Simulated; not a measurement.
# Ge3N4 (Fd-3m): the dielectric response by several routes

Wanted: ε∞ of Ge3N4 (Fd-3m) from perturbation theory, a sum over states and the RPA step of G0W0, with cost.

Program: an electronic-structure code. Level of theory: linear response on PBE, plane waves, PAW. Results are calculated unless marked as measured.

## Step 1: The structure

Symmetry: Fd-3m, No. 227, cubic system. The conventional cell has a = 8.309 Å, b = 8.309 Å, c = 8.309 Å, α = 90.00°, β = 90.00°, γ = 90.00°. Ge has 6 N at 2.01 Å nearest. Nearest to Ge lie 4 N at 1.92 Å. N has 4 Ge at 1.92 to 2.01 Å nearest. Farther neighbours and most contacts between anions are not listed.

As a file:

```cif
data_structure
_symmetry_space_group_name_H-M 'P 1'
_symmetry_Int_Tables_number 1
_cell_length_a 5.8754
_cell_length_b 5.8754
_cell_length_c 5.8754
_cell_angle_alpha 60.000
_cell_angle_beta 60.000
_cell_angle_gamma 60.000
_cell_volume 143.42
loop_
_atom_site_label
_atom_site_type_symbol
_atom_site_fract_x
_atom_site_fract_y
_atom_site_fract_z
_atom_site_occupancy
Ge1 Ge 0.62500 0.62500 0.62500 1
Ge2 Ge 0.12500 0.62500 0.62500 1
Ge3 Ge 0.62500 0.62500 0.12500 1
Ge4 Ge 0.62500 0.12500 0.62500 1
Ge5 Ge 0.00000 0.00000 0.00000 1
Ge6 Ge 0.25000 0.25000 0.25000 1
N7 N 0.38320 0.38320 0.38320 1
N8 N 0.39960 0.86680 0.86680 1
N9 N 0.38320 0.38320 0.85040 1
N10 N 0.86680 0.39960 0.86680 1
N11 N 0.85040 0.38320 0.38320 1
N12 N 0.86680 0.86680 0.86680 1
N13 N 0.38320 0.85040 0.38320 1
N14 N 0.86680 0.86680 0.39960 1
```

The cell and positions come from the Crystallography Open Database and are kept as given unless a step says otherwise. This is not the form that Ge3N4 usually takes at ambient conditions.

## Step 2: Response to a homogeneous field

ε∞ sets how strongly the crystal screens. Perturbation theory gives it with local fields and without a sum over empty bands.

This step: dielectric response by perturbation theory, PBE, plane waves, PAW; PAW set soft_1.

File input.yaml:

```yaml
crystal:
  lattice:
    - [0.0, 4.15455, 4.15455]
    - [4.15455, 0.0, 4.15455]
    - [4.15455, 4.15455, 0.0]
  atoms:
    - { symbol: Ge, position: [0.625, 0.625, 0.625] }
    - { symbol: Ge, position: [0.125, 0.625, 0.625] }
    - { symbol: Ge, position: [0.625, 0.625, 0.125] }
    - { symbol: Ge, position: [0.625, 0.125, 0.625] }
    - { symbol: Ge, position: [0.0, 0.0, 0.0] }
    - { symbol: Ge, position: [0.25, 0.25, 0.25] }
    - { symbol: "N", position: [0.3832, 0.3832, 0.3832] }
    - { symbol: "N", position: [0.3996, 0.8668, 0.8668] }
    - { symbol: "N", position: [0.3832, 0.3832, 0.8504] }
    - { symbol: "N", position: [0.8668, 0.3996, 0.8668] }
    - { symbol: "N", position: [0.8504, 0.3832, 0.3832] }
    - { symbol: "N", position: [0.8668, 0.8668, 0.8668] }
    - { symbol: "N", position: [0.3832, 0.8504, 0.3832] }
    - { symbol: "N", position: [0.8668, 0.8668, 0.3996] }
kpoints:
  mp_grid: { grid: [4, 4, 4] }
hamiltonian:
  xc: pbe
  pseudopotentials: { kind: paw, paw: { folder: soft_1 } }
scf:
  occupations: { method: fixed }
dielectric: {}
```

The run is started by

```bash
$ dft run input.yaml --threads 2 --pin off --max-ram 73728MiB --backend cuda --events-out ev --progress --plain --runs-dir out --devices 1 --max-vram 13GiB
```

Numbers of over 12 decimals in the logs are rounded to 6 here.

The program printed:

```text
GPUs: using 1 of 1 available (devices: 1).
Engine: dft, x86_64-unknown-linux-gnu
Pseudopotentials: kind: paw
Pseudopotential: Ge, paw, valence charge 14, recommended cutoff 420 eV (normal), soft_1/Ge.paw
Pseudopotential: N, paw, valence charge 5, recommended cutoff 420 eV (normal), soft_1/N.paw
Functional definition: PBE
  parameter kappa = 0.804
  parameter beta = 0.066725
  exchange = pbe_x(kappa = kappa, mu = beta*pi^2/3)
  correlation = pbe_c(beta = beta)
device memory: the entry about to start is reckoned to put 2.7 GiB on a device that reports 57.0 GiB free (of which the cap on the GPU budget leaves the run 13.0 GiB)
GPU FFT provider: cuFFT
GPU libraries: cuBLAS 13.8.2, cuFFT 12.4.0, cuSOLVER 12.3.4
Crystal: 14 atoms, lattice volume = 143.417 Å³
Basis set: ecut = 420 eV, 2741 PW (Γ), exchange–correlation on 80×80×80 points (8 copies of the dense FFT grid, shifted against one another)
Bands: 76, of which v1, the nominal top of the filled ones, is band 62 counted from 1 (61 counted from 0)
Symmetry: 48 space group operations
k-points: 13 of 64 (irreducible under 8 space group operations, time reversal used)
Non-local potential: Ge, projectors of the file, l = 0: 2, l = 1: 2, l = 2: 3, l = 3: 1
Non-local potential: N, projectors of the file, l = 0: 2, l = 1: 2, l = 2: 1
PAW form: soft (Blöchl's): semilocal exchange-correlation on the pseudo side does not see the compensation charge
PAW one-centre angular grid: Ge, 590 points (default); XC on 64 Gauss nodes
PAW one-centre angular grid: N, 110 points (default); XC on 64 Gauss nodes
Initial density: superposition of atomic densities (chi_scale 0.1, normalization cell, long waves kept (reshape's long-wave potential 0.00 eV rms))
Initial wavefunctions: pseudopotential atomic-orbital guess
GPU buffer pool allocated for 64000 grid points (all kernels)
GPU transforms: local potential and band sums: pruned to the plane-wave sphere, on 40×40×40
Functional: x = pbe(κ = 0.804, μ = 0.219515), c = pbe(β = 0.066725)
SCF iter   1: F=—  HF=-28845.716905 eV  |F-HF|=—  |Δ(HF+E_count)|=         —  Δρ=1.20e-1  dr2=1.86e1  ethr=3.10e-3  ⟨swp⟩=4.9  Hψ=3256  notcnv=0  defer=145
preconditioner: auto → Resta (q_TF=auto, 2.663 Å⁻¹)  ε∞=3.6  [insulator: Δε(μ)=2.795 eV  Ē_g=21.534 eV  n_scr=58 (ndim 8)  ℏωp=34.5 eV  f_vac=0.000  ε∞_Penn≈3.6]
SCF iter   2: F=—  HF=-28840.770313 eV  |F-HF|=—  |Δ(HF+E_count)|=    4.95e0  Δρ=4.57e-2  dr2=1.52e0  ethr=3.10e-3  ⟨swp⟩=2.9  Hψ=1670  notcnv=0  defer=139
SCF iter   3: F=—  HF=-28840.606852 eV  |F-HF|=—  |Δ(HF+E_count)|=   1.63e-1  Δρ=2.02e-2  dr2=3.22e-1  ethr=1.23e-3  ⟨swp⟩=2.2  Hψ=1185  notcnv=0  defer=149
SCF iter   4: F=—  HF=-28840.602318 eV  |F-HF|=—  |Δ(HF+E_count)|=   4.53e-3  Δρ=2.91e-3  dr2=1.26e-2  ethr=2.60e-4  ⟨swp⟩=3.0  Hψ=1733  notcnv=0  defer=149
SCF iter   5: F=—  HF=-28840.595625 eV  |F-HF|=—  |Δ(HF+E_count)|=   6.69e-3  Δρ=1.58e-3  dr2=2.78e-3  ethr=1.02e-5  ⟨swp⟩=2.0  Hψ=1729  notcnv=0  defer=153
SCF iter   6: F=—  HF=-28840.597944 eV  |F-HF|=—  |Δ(HF+E_count)|=   2.32e-3  Δρ=2.23e-4  dr2=6.61e-5  ethr=2.24e-6  ⟨swp⟩=2.2  Hψ=1399  notcnv=0  defer=153
SCF iter   7: F=—  HF=-28840.597890 eV  |F-HF|=—  |Δ(HF+E_count)|=   5.32e-5  Δρ=4.84e-5  dr2=2.48e-6  ethr=5.33e-8  ⟨swp⟩=2.0  Hψ=1700  notcnv=0  defer=113
SCF iter   8: F=—  HF=-28840.598035 eV  |F-HF|=—  |Δ(HF+E_count)|=   1.45e-4  Δρ=8.48e-6  dr2=9.18e-8  ethr=2.00e-9  ⟨swp⟩=2.0  Hψ=1723  notcnv=0  defer=94
SCF iter   9: F=—  HF=-28840.598035 eV  |F-HF|=—  |Δ(HF+E_count)|=   5.14e-8  Δρ=4.91e-6  dr2=2.60e-8  ethr=7.40e-11  ⟨swp⟩=2.0  Hψ=1700  notcnv=0  defer=94
SCF iter  10: F=—  HF=-28840.598035 eV  |F-HF|=—  |Δ(HF+E_count)|=   7.63e-9  Δρ=1.51e-6  dr2=2.54e-9  ethr=2.10e-11  ⟨swp⟩=2.0  Hψ=1671  notcnv=0  defer=94
SCF iter  11: F=—  HF=-28840.598035 eV  |F-HF|=—  |Δ(HF+E_count)|=   1.91e-9  Δρ=3.23e-7  dr2=1.22e-10  ethr=2.05e-12  ⟨swp⟩=2.0  Hψ=1700  notcnv=0  defer=94
SCF iter  12: F=-28840.598035 eV  HF=-28840.598035 eV  |F-HF|=1.82e-11  |Δ(HF+E_count)|=  1.02e-10  Δρ=6.17e-8  dr2=4.70e-12  ethr=1.00e-12  ⟨swp⟩=13.3  Hψ=3508  notcnv=0
SCF 1 converged in 12 iterations: F = -28840.598035 eV  dr2 = 4.70e-12
  greatest PAW one-centre occupation: 0.999 electrons in one spin orbital (limit 2), on the Ge atom at site 1 (counted from 0), in its partial waves of l = 2
the response reads at least the filled bands of the reference SCF and the lowest empty band at each k-point, and that SCF's band table does not vouch for those bands. The notice of the band table in this run's record says why
device memory: the entry about to start is reckoned to put 1.1 GiB on a device that reports 57.6 GiB free (of which the cap on the GPU budget leaves the run 13.0 GiB)
NSCF: frozen V_eff on 1 k-points
device memory: the entry about to start is reckoned to put 0.1 GiB (of the 0.1 GiB reckoned in all, the device holds 0.1 GiB already) on a device that reports 57.4 GiB free (of which the cap on the GPU budget leaves the run 13.0 GiB)
device memory: the entry about to start is reckoned to put 1.7 GiB (of the 1.7 GiB reckoned in all, the device holds 0.1 GiB already) on a device that reports 57.4 GiB free (of which the cap on the GPU budget leaves the run 12.9 GiB)
DFPT response loops at Γ: preconditioner auto → Resta (q_TF=auto, 2.663 Å⁻¹)  ε∞=5.6 (no band partly filled); β = 1.00, the filter's whole step (`scf.mixing.beta` (0.50) is not read by the response loops at its default; to damp them type it under 1.00, their step now; it binds the ground state too); Broyden in place of MSR1
── the response to a field inside a basis, on 8×8×8 k-points: an SCF that follows is theirs, and a resumed run solves both again ──
device memory: the entry about to start is reckoned to put 0.7 GiB on a device that reports 58.2 GiB free (of which the cap on the GPU budget leaves the run 12.9 GiB)
GPU FFT provider: cuFFT
GPU libraries: cuBLAS 13.8.2, cuFFT 12.4.0, cuSOLVER 12.3.4
Bands: 63, of which v1, the nominal top of the filled ones, is band 62 counted from 1 (61 counted from 0)
k-points: 60 of 512 (irreducible under 12 space group operations)
Initial density: handed on by an earlier stage of this run
Initial wavefunctions: pseudopotential atomic-orbital guess (no wavefunctions were taken with the density)
GPU buffer pool allocated for 64000 grid points (all kernels)
GPU transforms: band sums: pruned to the plane-wave sphere, on 40×40×40
Eigensolver: Dense (60 Hₖ)
SCF iter   1: F=—  HF=-28839.214448 eV  |F-HF|=—  |Δ(HF+E_count)|=         —  Δρ=1.07e-3  dr2=8.36e-4  ethr=1.00e-1
preconditioner: auto → Resta (q_TF=auto, 2.663 Å⁻¹)  ε∞=4.4  [insulator: Δε(μ)=2.000 eV  Ē_g=18.820 eV  n_scr=58 (ndim 8)  ℏωp=34.5 eV  f_vac=0.000  ε∞_Penn≈4.4]
SCF iter   2: F=—  HF=-28839.214252 eV  |F-HF|=—  |Δ(HF+E_count)|=   1.96e-4  Δρ=5.23e-4  dr2=9.76e-5  ethr=6.74e-7
SCF iter   3: F=—  HF=-28839.214351 eV  |F-HF|=—  |Δ(HF+E_count)|=   9.93e-5  Δρ=2.64e-4  dr2=2.98e-5  ethr=7.87e-8
SCF iter   4: F=—  HF=-28839.214391 eV  |F-HF|=—  |Δ(HF+E_count)|=   3.93e-5  Δρ=2.45e-5  dr2=7.11e-7  ethr=2.40e-8
SCF iter   5: F=-28839.214391 eV  HF=-28839.214391 eV  |F-HF|=4.77e-8  |Δ(HF+E_count)|=   5.34e-7  Δρ=5.96e-6  dr2=5.89e-8  ethr=5.74e-10
SCF 1 converged in 5 iterations: F = -28839.214391 eV  dr2 = 5.89e-8
  greatest PAW one-centre occupation: 0.999 electrons in one spin orbital (limit 2), on the Ge atom at site 3 (counted from 0), in its partial waves of l = 2
device memory: the entry about to start is reckoned to put 0.1 GiB (of the 0.3 GiB reckoned in all, the device holds 0.3 GiB already) on a device that reports 51.0 GiB free (of which the cap on the GPU budget leaves the run 12.7 GiB)
device memory: the entry about to start is reckoned to put 3.3 GiB on a device that reports 51.2 GiB free (of which the cap on the GPU budget leaves the run 12.8 GiB)
DFPT response loops at Γ: preconditioner auto → Resta (q_TF=auto, 2.663 Å⁻¹)  ε∞=5.5 (no band partly filled); β = 1.00, the filter's whole step (`scf.mixing.beta` (0.50) is not read by the response loops at its default; to damp them type it under 1.00, their step now; it binds the ground state too); Broyden in place of MSR1
SCF converged after 12 iterations
Free energy (F): -28840.598035 eV
Harris-Foulkes:  -28840.598035 eV  (|F-HF|=1.82e-11)
Internal energy: -28840.598035 eV  (E = F + TS)
E sigma→0 (E₀):  -28840.598035 eV
Fermi energy:    11.533247 eV
--- Per-component energies (eV) ---
  E_band       = -425.907967
  E_kinetic    = 1593.269356
  E_local      = -12630.852841  (includes V_loc(G=0)·N_el)
  E_nonlocal   = 1625.031373
  E_hartree    = 5980.357209
  E_xc         = -899.696996
  E_vxc        = -988.562452  (∫ρ·V_xc dr)
  E_paw        = -13148.006927  (= ΣΔE_a)
  E_vpaw       = -1985.515185  (= ΣTr[D̂ρ^β])
  E_aug_tail   = 0.007223  (compensation charges beyond the density's cutoff)
  E_ewald      = -11360.706431
  E_smearing   = -0.000000  (= −TS)
  E_closure    = 0.000000  (closes the sum)
  Σ components = -28840.598035   (vs F -28840.598035, Δ=0.00e0)
--- Band table (eV; the first three rows and the last of 13) ---
  k-point 0: bands = [... 58 lower, 11.2276, 11.5270, 11.5270, 11.5270, 13.4215, 13.6668, 13.6668, 13.6668, ... 10 higher]
  k-point 1: bands = [... 58 lower, 10.9607, 11.2722, 11.4368, 11.4368, 14.1835, 14.6319, 14.6319, 14.9232, ... 10 higher]
  k-point 2: bands = [... 58 lower, 10.8562, 10.9812, 11.4378, 11.4378, 15.0646, 15.1653, 16.2452, 16.2452, ... 10 higher]
  k-point 12: bands = [... 58 lower, 10.3776, 10.3776, 11.1241, 11.1241, 16.5868, 16.5868, 17.1341, 17.1341, ... 10 higher]
--- Dielectric response (ions clamped): 3 representative field directions + reference, inside a basis on a mesh of 512 k-points (Σ response iterations 15) ---
  ε∞ (high-frequency dielectric tensor):
        7.126402    -0.000000     0.000000
       -0.000000     7.126402    -0.000000
        0.000000    -0.000000     7.126402
  Born effective charges Z* (e; rows j = field, columns β = displacement):
    site 0:
         4.05087    0.18002    0.18002
         0.18002    4.05087    0.18002
         0.18002    0.18002    4.05087
    site 1:
         4.05087   -0.18002   -0.18002
        -0.18002    4.05087    0.18002
        -0.18002    0.18002    4.05087
    site 2:
         4.05087    0.18002   -0.18002
         0.18002    4.05087   -0.18002
        -0.18002   -0.18002    4.05087
    site 3:
         4.05087   -0.18002    0.18002
        -0.18002    4.05087   -0.18002
         0.18002   -0.18002    4.05087
    site 4:
         3.63376   -0.00000   -0.00000
         0.00000    3.63376    0.00000
         0.00000    0.00000    3.63376
    site 5:
         3.63376   -0.00000   -0.00000
         0.00000    3.63376    0.00000
         0.00000    0.00000    3.63376
    site 6:
        -2.93388   -0.32773   -0.32773
        -0.32773   -2.93388   -0.32773
        -0.32773   -0.32773   -2.93388
    site 7:
        -2.93388    0.32773    0.32773
         0.32773   -2.93388   -0.32773
         0.32773   -0.32773   -2.93388
    site 8:
        -2.93388   -0.32773    0.32773
        -0.32773   -2.93388    0.32773
         0.32773    0.32773   -2.93388
    site 9:
        -2.93388    0.32773   -0.32773
         0.32773   -2.93388    0.32773
        -0.32773    0.32773   -2.93388
    site 10:
        -2.93388    0.32773    0.32773
         0.32773   -2.93388   -0.32773
         0.32773   -0.32773   -2.93388
    site 11:
        -2.93388   -0.32773   -0.32773
        -0.32773   -2.93388   -0.32773
        -0.32773   -0.32773   -2.93388
    site 12:
        -2.93388    0.32773   -0.32773
         0.32773   -2.93388    0.32773
        -0.32773    0.32773   -2.93388
    site 13:
        -2.93388   -0.32773    0.32773
        -0.32773   -2.93388    0.32773
         0.32773    0.32773   -2.93388
  Z* charge neutrality: 6.043e-2 e pre-enforcement
  solved inside a basis spanned on kpoints, on 8×8×8 k-points, taken by the longest dipole's decay: ε∞ is read to err by 5.8e-2, Z* by 9.1e-2 e (field_mesh: kpoints solves on kpoints); Z* is corrected for what the basis lacks
```

It took 43 s on 1 × NVIDIA H100 80GB HBM3 (shared by 6 runs) with 2 threads of AMD EPYC 7R13 (Zen 3), shared host; peak memory 3.4 GiB.

Reading the cycles: dr2 is the Hartree energy of the density residual (eV), the measure of convergence; HF is the Harris–Foulkes estimate of the energy, which meets the free energy F at convergence.

Numbers from this step:

```yaml
stated_error_of_eps_infinity: 0.058
```

One over ε∞ averages 0.14, under the quarter of exact exchange in PBE0, which by this rule of thumb may open the gap too far.

High-frequency dielectric tensor:

```
7.13 0.00 0.00
0.00 7.13 0.00
0.00 0.00 7.13
```

Born effective charge (e), principal values of the symmetric part by kind of site:

```csv
atom,atoms with these values,low,middle,high,mean
Ge1,4,3.87,3.87,4.41,4.05
Ge5,2,3.63,3.63,3.63,3.63
N7,8,-3.59,-2.61,-2.61,-2.93
```

In full for N7:

```
-2.93 -0.33 -0.33
-0.33 -2.93 -0.33
-0.33 -0.33 -2.93
```

(Continued in part 2 of 2.)

[Paths, hosts, dates, memory and timing lines, banners, echoed tables and standing remarks are left out of the program output.]

[Logs are printed without paths, hosts, clocks, repeated set-up lines and the standing remarks that a program may print on its own settings, such as how far it seeks lower states.]

[Runs of the session that timed out or met a known fault of the program may be left out.]

[Cells called generated may have been cut or substituted from an entry of the Crystallography Open Database or the Materials Project.]

[Hosts, paths, dates, database ids (printed as entryN), source tags and the programs' standing remarks are cut or masked in the printed files.]
